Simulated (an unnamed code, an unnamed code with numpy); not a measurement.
# Carriers in AlAs, part 2 of 2

Wanted: the gap, valleys, effective masses and constant-relaxation-time transport of AlAs.

unnamed code; DFT PBE, scalar-relativistic, plane waves, norm-conserving pseudopotentials.

So far, gap on the ground-state mesh (eV): 1.44 in steps 2, 3 and 5.

## 6. Boltzmann transport at constant relaxation time (continued)

Rigid bands, constant relaxation time; rows that the mesh does not resolve are left out; x, y and z agree. Transport, by row, the first 40 of 48 rows:

| T (K) | doping (cm^-3, + holes) | mu - E_VBM (eV) | S x (uV/K) | sigma/tau x (1/(Ω m s)) | kappa_e/tau x (W/(m K s)) | S² sigma/tau x (W/(m K² s)) | R_H, B along z (cm³/C) | Lorenz number (1e-8 V²/K²) | conductivity mass (m_e) | minority/majority carriers | mean S with tau ~ 1/DOS (uV/K) |
| --- | --- | --- | --- | --- | --- | --- | --- | --- | --- | --- | --- |
| 300 | -1.00e21 | 1.841 | -29.6 | 6.47e19 | 4.72e14 | 5.65e10 | -0.00441 | 2.43 | 0.436 | 7.10e-33 | -12.1 |
| 300 | -3.00e20 | 1.638 | -53.8 | 2.22e19 | 1.55e14 | 6.41e10 | -0.0178 | 2.33 | 0.382 | 6.20e-29 | -28.4 |
| 300 | -1.00e20 | 1.536 | -99.8 | 8.04e18 | 5.16e13 | 8.01e10 | -0.0555 | 2.14 | 0.351 | 9.50e-27 | -65 |
| 300 | -3.00e19 | 1.473 | -178.6 | 2.50e18 | 1.46e13 | 7.99e10 | -0.187 | 1.95 | 0.338 | 3.60e-25 | -137 |
| 300 | -1.00e19 | 1.435 | -264.9 | 8.43e17 | 4.73e12 | 5.91e10 | -0.562 | 1.87 | 0.334 | 4.80e-24 | -219.2 |
| 300 | -3.00e18 | 1.4 | -365.5 | 2.54e17 | 1.40e12 | 3.39e10 | -1.88 | 1.84 | 0.333 | 6.20e-23 | -317.8 |
| 300 | -1.00e18 | 1.37 | -459.2 | 8.46e16 | 4.65e11 | 1.78e10 | -5.63 | 1.83 | 0.333 | 5.80e-22 | -410.9 |
| 300 | -1.00e17 | 1.31 | -657.2 | 8.47e15 | 4.64e10 | 3.66e9 | -56.3 | 1.83 | 0.333 | 5.90e-20 | -608.6 |
| 300 | 1.00e17 | 0.1657 | 794.3 | 5.69e15 | 2.97e10 | 3.59e9 | 64.2 | 1.74 | 0.496 | 5.90e-20 | 732.9 |
| 300 | 1.00e18 | 0.106 | 595.9 | 5.69e16 | 2.97e11 | 2.02e10 | 6.42 | 1.74 | 0.495 | 5.90e-22 | 534.8 |
| 300 | 3.00e18 | 0.0774 | 501.4 | 1.71e17 | 8.91e11 | 4.30e10 | 2.14 | 1.74 | 0.495 | 6.50e-23 | 440.9 |
| 300 | 1.00e19 | 0.0453 | 398.1 | 5.72e17 | 2.97e12 | 9.07e10 | 0.637 | 1.73 | 0.493 | 5.60e-24 | 339.7 |
| 300 | 3.00e19 | 0.0145 | 304.7 | 1.73e18 | 8.95e12 | 1.61e11 | 0.209 | 1.72 | 0.488 | 5.70e-25 | 252 |
| 300 | 1.00e20 | -0.0246 | 204.3 | 5.88e18 | 3.05e13 | 2.46e11 | 0.0601 | 1.73 | 0.479 | 3.80e-26 | 167.4 |
| 300 | 3.00e20 | -0.0746 | 117.3 | 1.77e19 | 9.99e13 | 2.43e11 | 0.0187 | 1.88 | 0.478 | 1.80e-27 | 96.8 |
| 300 | 1.00e21 | -0.1801 | 52.1 | 5.35e19 | 3.73e14 | 1.45e11 | 0.0051 | 2.32 | 0.527 | 9.20e-30 | 30.1 |
| 600 | -1.00e21 | 1.833 | -59.4 | 6.46e19 | 9.32e14 | 2.28e11 | -0.00435 | 2.41 | 0.437 | 7.60e-17 | -26.5 |
| 600 | -3.00e20 | 1.625 | -103.8 | 2.16e19 | 2.85e14 | 2.33e11 | -0.0174 | 2.2 | 0.391 | 1.40e-14 | -61.4 |
| 600 | -1.00e20 | 1.511 | -171.2 | 7.68e18 | 9.26e13 | 2.25e11 | -0.0544 | 2.01 | 0.367 | 3.90e-13 | -123 |
| 600 | -3.00e19 | 1.426 | -263.5 | 2.37e18 | 2.71e13 | 1.64e11 | -0.184 | 1.91 | 0.357 | 6.70e-12 | -212.3 |
| 600 | -1.00e19 | 1.363 | -354.7 | 7.96e17 | 8.93e12 | 1.00e11 | -0.552 | 1.87 | 0.354 | 6.80e-11 | -302.3 |
| 600 | -3.00e18 | 1.298 | -457.2 | 2.39e17 | 2.67e12 | 5.00e10 | -1.84 | 1.86 | 0.353 | 8.00e-10 | -404.4 |
| 600 | -1.00e18 | 1.241 | -551.5 | 7.98e16 | 8.88e11 | 2.43e10 | -5.53 | 1.85 | 0.353 | 7.30e-9 | -498.5 |
| 600 | -1.00e17 | 1.121 | -749.8 | 7.99e15 | 8.88e10 | 4.49e9 | -55.3 | 1.85 | 0.353 | 7.30e-7 | -696.7 |
| 600 | 1.00e17 | 0.3907 | 868.4 | 5.67e15 | 5.63e10 | 4.28e9 | 56.8 | 1.66 | 0.497 | 7.30e-7 | 827.8 |
| 600 | 1.00e18 | 0.2716 | 670 | 5.67e16 | 5.63e11 | 2.54e10 | 5.68 | 1.66 | 0.497 | 7.30e-9 | 629.5 |
| 600 | 3.00e18 | 0.2146 | 575.3 | 1.70e17 | 1.69e12 | 5.63e10 | 1.89 | 1.66 | 0.497 | 8.10e-10 | 534.9 |
| 600 | 1.00e19 | 0.1518 | 471.7 | 5.67e17 | 5.65e12 | 1.26e11 | 0.566 | 1.66 | 0.497 | 7.20e-11 | 431.7 |
| 600 | 3.00e19 | 0.0933 | 377.4 | 1.70e18 | 1.70e13 | 2.42e11 | 0.188 | 1.67 | 0.497 | 7.70e-12 | 338.3 |
| 600 | 1.00e20 | 0.0251 | 274.9 | 5.66e18 | 5.79e13 | 4.27e11 | 0.0557 | 1.71 | 0.498 | 6.20e-13 | 238.4 |
| 600 | 3.00e20 | -0.0486 | 184.6 | 1.68e19 | 1.83e14 | 5.71e11 | 0.018 | 1.82 | 0.505 | 5.00e-14 | 151.4 |
| 600 | 1.00e21 | -0.1686 | 101.6 | 5.24e19 | 6.65e14 | 5.41e11 | 0.00506 | 2.11 | 0.538 | 1.50e-15 | 69.4 |
| 900 | -1.00e21 | 1.82 | -89.5 | 6.44e19 | 1.40e15 | 5.15e11 | -0.00428 | 2.42 | 0.438 | 2.30e-11 | -42.4 |
| 900 | -3.00e20 | 1.601 | -147.2 | 2.11e19 | 4.13e14 | 4.56e11 | -0.0168 | 2.18 | 0.401 | 1.30e-9 | -93.5 |
| 900 | -1.00e20 | 1.47 | -223.5 | 7.35e18 | 1.35e14 | 3.67e11 | -0.0526 | 2.04 | 0.383 | 2.10e-8 | -166.7 |
| 900 | -3.00e19 | 1.36 | -320.1 | 2.25e18 | 3.99e13 | 2.30e11 | -0.178 | 1.97 | 0.376 | 2.90e-7 | -261.8 |
| 900 | -1.00e19 | 1.269 | -412.6 | 7.54e17 | 1.32e13 | 1.28e11 | -0.536 | 1.95 | 0.374 | 2.80e-6 | -353.9 |
| 900 | -3.00e18 | 1.174 | -515.6 | 2.27e17 | 3.98e12 | 6.02e10 | -1.79 | 1.95 | 0.373 | 3.20e-5 | -456.7 |
| 900 | -1.00e18 | 1.088 | -609.6 | 7.56e16 | 1.38e12 | 2.81e10 | -5.36 | 2.03 | 0.373 | 2.90e-4 | -551 |
| 900 | -1.00e17 | 0.9116 | -766.4 | 7.93e15 | 7.01e11 | 4.66e9 | -49.5 | 9.82 | 0.365 | 0.028 | -736.8 |

Mean of the diagonal. Table of Seebeck coefficient by p-type doping:

| p-type doping (cm^-3) | 300 K (μV/K) | 600 K (μV/K) | 900 K (μV/K) |
| --- | --- | --- | --- |
| 1.0e17 | 794 | 868 | 839 |
| 1.0e18 | 596 | 670 | 717 |
| 3.0e18 | 501 | 575 | 623 |
| 1.0e19 | 398 | 472 | 520 |
| 3.0e19 | 305 | 377 | 425 |
| 1.0e20 | 204 | 275 | 323 |
| 3.0e20 | 117 | 185 | 232 |
| 1.0e21 | 52.1 | 102 | 142 |

Density of states against energy, zero at the valence-band maximum; read off at these points:

energy (eV), density of states (states/eV/cell) and a bar:
```
    -1.50       1.66 ##############################
    -1.46       1.67 ##############################
    -1.40       1.58 #############################
    -1.30       1.56 ############################
    -1.20       1.63 #############################
    -1.10       1.58 #############################
    -1.00       1.47 ###########################
    -0.90       1.50 ###########################
    -0.80       1.41 #########################
    -0.70       1.00 ##################
    -0.60       0.82 ###############
    -0.50       0.68 ############
    -0.40       0.60 ###########
    -0.30       0.50 #########
    -0.20       0.39 #######
    -0.10       0.29 #####
     0.00       0.02 
     0.10       0.00 
     0.20       0.00 
     0.30       0.00 
     0.40       0.00 
     0.50       0.00 
     0.60       0.00 
     0.70       0.00 
     0.80       0.00 
     0.90       0.00 
     1.00       0.00 
     1.10       0.00 
     1.20       0.00 
     1.30       0.00 
     1.40       0.00 
     1.50       0.05 #
     1.60       0.09 ##
     1.70       0.12 ##
     1.80       0.15 ###
     1.90       0.23 ####
     2.00       0.28 #####
     2.10       0.35 ######
     2.20       0.46 ########
     2.30       0.53 ##########
     2.40       0.70 #############
     2.50       0.77 ##############
     2.60       1.00 ##################
     2.70       1.04 ###################
     2.80       1.29 #######################
     2.88       1.44 ##########################
     2.90       1.29 #######################
     2.92       1.62 #############################
```

Settings: bands on 16×16×16 points, 940 star functions (5 a point), sums on 99×99×99; no shift of the gap.

The thermal density-of-states mass of electrons, 0.76 mₑ, agrees with 0.76 mₑ from the curvature and the valley count.

## 7. What came out

```
gap                                                      : 1.443 eV, indirect
valence-band maximum                                     : Γ
conduction-band minimum                                  : X
electron masses (mₑ)                                     : 0.238, 0.238, 0.855
electron valleys                                         : 3
hole masses along [100], from the top branch down (mₑ)   : 0.48, 0.48, 0.119
hole masses along [111], from the top branch down (mₑ)   : 1.21, 1.21, 0.0916
Seebeck coefficient at 300 K, n-type 1e19 cm⁻³ (x, y, z) : -265, -265, -265 µV/K
Seebeck coefficient at 300 K, p-type 1e19 cm⁻³ (x, y, z) : 398, 398, 398 µV/K
```

AlAs has an indirect gap of 1.44 eV at this level, from Γ to X, with conductivity masses of 0.31 mₑ (from the curvature) for electrons and 0.49 mₑ (thermal average) for holes. The conduction valley is strongly anisotropic: its heaviest mass is 3.6 times its lightest. The valence top is 3-fold degenerate, so holes have several branches whose masses depend on direction. Spin–orbit coupling, left out here, would split a branch off, which lowers the hole density of states and the p-type Seebeck coefficient. At 1e20 cm⁻³ and 300 K the power factor over τ is larger for holes, by a factor of 3.1; equal relaxation times are assumed, which favours heavy bands. Between 1e17 and 1e18 cm⁻³ the Seebeck coefficient of holes falls by 198 µV/K, the (k/e) ln 10 = 198 µV/K a decade of a non-degenerate gas. Semilocal functionals usually give gaps that are too small, and light masses that are too light along with them. Spin–orbit coupling is left out, which can shift and split bands of the heavier elements. The cell is held at the given size, where this functional leaves a pressure of 2.6 GPa; gaps, masses and elastic constants belong to that cell.

Measured cost of this study's runs, whether or not they are used above (unnamed code, PBE, AlAs, 2 atoms, cutoff 1142.9 eV), all on 4 threads of Arm Neoverse V1, shared host:

| run | k-mesh | dense mesh | wall time |
| --- | --- | --- | --- |
| SCF | 6×6×6 | – | 1.1 s |
| SCF | 8×8×8 | – | 2.6 s |
| SCF, dense-mesh levels and bands, from a saved state | 8×8×8 | 16×16×16 | 11 s |
| SCF and states at listed k-points, from a saved state | 8×8×8 | – | 14 s |
| DFPT phonons and electron-phonon coupling | 6×6×6 | – | 50 s |
| DFPT phonons and dynamical quadrupoles | 8×8×8 | – | 24 min |
| DFPT phonons and dynamical quadrupoles | 4×4×4 | – | 2 min |

[Launcher and loader lines and one remark on files are left out of these logs.]

[Logs are printed without paths, hosts, clocks, repeated set-up lines and the standing remarks that a program may print on its own settings, such as how far it seeks lower states.]

[Hosts, paths, dates, database ids (printed as entryN), source tags and the programs' standing remarks are cut or masked in the printed files.]
